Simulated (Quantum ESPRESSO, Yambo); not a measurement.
Planning a run of Yambo 5.3.0 on TlBr (Pm-3m). The input:

```
optics
chi
dipoles
Chimod= "HARTREE"
% QpntsRXd
 1 | 1 |
%
% BndsRnXd
 1 | 77 |
%
NGsBlkXd= 6 Ry
% EnRngeXd
 0 | 30 | eV
%
% DmRngeXd
 0.2 | 0.2 | eV
%
ETStpsXd= 301
% LongDrXd
 1 | 0 | 0 |
%
```

```sh
OMP_NUM_THREADS=1 mpirun -n 8 yambo -F optics7.in -J optics7 -C optics7 > optics7.log
```

The stored states that it reads are on a 4×4×4 mesh. It takes space group Pm-3m (No. 221, cubic). The conventional cell has a = 3.980 Å, b = 3.980 Å, c = 3.980 Å, α = 90.00°, β = 90.00°, γ = 90.00°. Tl has 8 Br at 3.45 Å nearest. Nearest to Br lie 8 Tl at 3.45 Å. Farther neighbours and most contacts between anions are not listed.

**Question.** How long will it take on 8 MPI ranks of Intel Xeon Platinum 8375C at 2.90GHz (Ice Lake), shared host, and how much memory?

It took 21 s; on shared hardware allow 10 s to 42 s. Peak host memory was 3.1 GiB.

[Paths, hosts, dates, memory and timing lines, banners, echoed tables and standing remarks are left out of the program output.]

[Logs are printed without paths, hosts, clocks, repeated set-up lines and the standing remarks that a program may print on its own settings, such as how far it seeks lower states.]

[Runs of the session that timed out or met a known fault of the program may be left out.]

[Hosts, paths, dates, database ids (printed as entryN), source tags and the programs' standing remarks are cut or masked in the printed files.]

[This study's Quantum ESPRESSO runs used version 7.5.]
